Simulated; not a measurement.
Computed results, one entry a study.

**How HfN (Fm-3m) expands on warming**

The structure is cubic, space group Fm-3m (No. 225). Conventional cell: a = 4.502 Å, b = 4.502 Å, c = 4.502 Å, α = 90.00°, β = 90.00°, γ = 90.00°. Hf has 6 N at 2.25 Å nearest. Nearest to N lie 6 Hf at 2.25 Å. Farther neighbours and most contacts between anions are not listed.

```yaml
method: DFT PBEsol, scalar-relativistic, plane waves, PAW; PAW set soft_1
program: unnamed code
settings_of_one_run: cutoff 487.2 eV, 16×16×16 k-mesh, Methfessel-Paxton occupations, smearing width 0.2 eV, search for lower states off, highest temperature 1200 K, 4×4×4 q-mesh, PAW set soft 1
cost: 4 runs, 23 min in all on 8 threads of Arm Neoverse V2, shared host (the runs of this entry)
notes: The database entry behind the starting cell differs from later determinations by our own check (about 0.3 % short). This run has no spin polarisation although its electron count is odd. The program’s warnings: thermal expansion settings. The cell has an odd number of electrons and the run has no spin polarisation, so it is forced to be a metal; the real compound may order or distort.
settings_of_these_figures: PBEsol, 487.2 eV, k 16×16×16, q 4×4×4
volume_expansion_coefficient_at_298_k: 19.63 1e-6/K
c_p_at_298_k: 20.25 J/mol-atom/K
entropy_at_298_k: 22.88 J/mol-atom/K
isothermal_bulk_modulus_at_298_k: 273.0 GPa
grueneisen_parameter_at_298_k: 1.853
volume_at_298_k: 11.50 Å³/atom
principal_linear_expansion_coefficients_at_298_k: 6.543, 6.543, 6.543 1e-6/K
```

Near room temperature HfN expands by 19.6 × 10⁻⁶/K in volume by PBEsol, with C_P = 20.3 J/(mol K) per mole of atoms and B_T = 273 GPa. C_P at room temperature is 81 % of the classical 3R an atom, so the stiffest modes are still partly frozen out. In this metal the study includes the electrons' free energy, which adds a term that grows with temperature, so the heat capacities need not level off at 3R.

[Logs are printed without paths, hosts, clocks, repeated set-up lines and the standing remarks that a program may print on its own settings, such as how far it seeks lower states.]

[Hosts, paths, dates, database ids (printed as entryN), source tags and the programs' standing remarks are cut or masked in the printed files.]

[A step with changed settings may run another functional than the one named; its input shows which.]
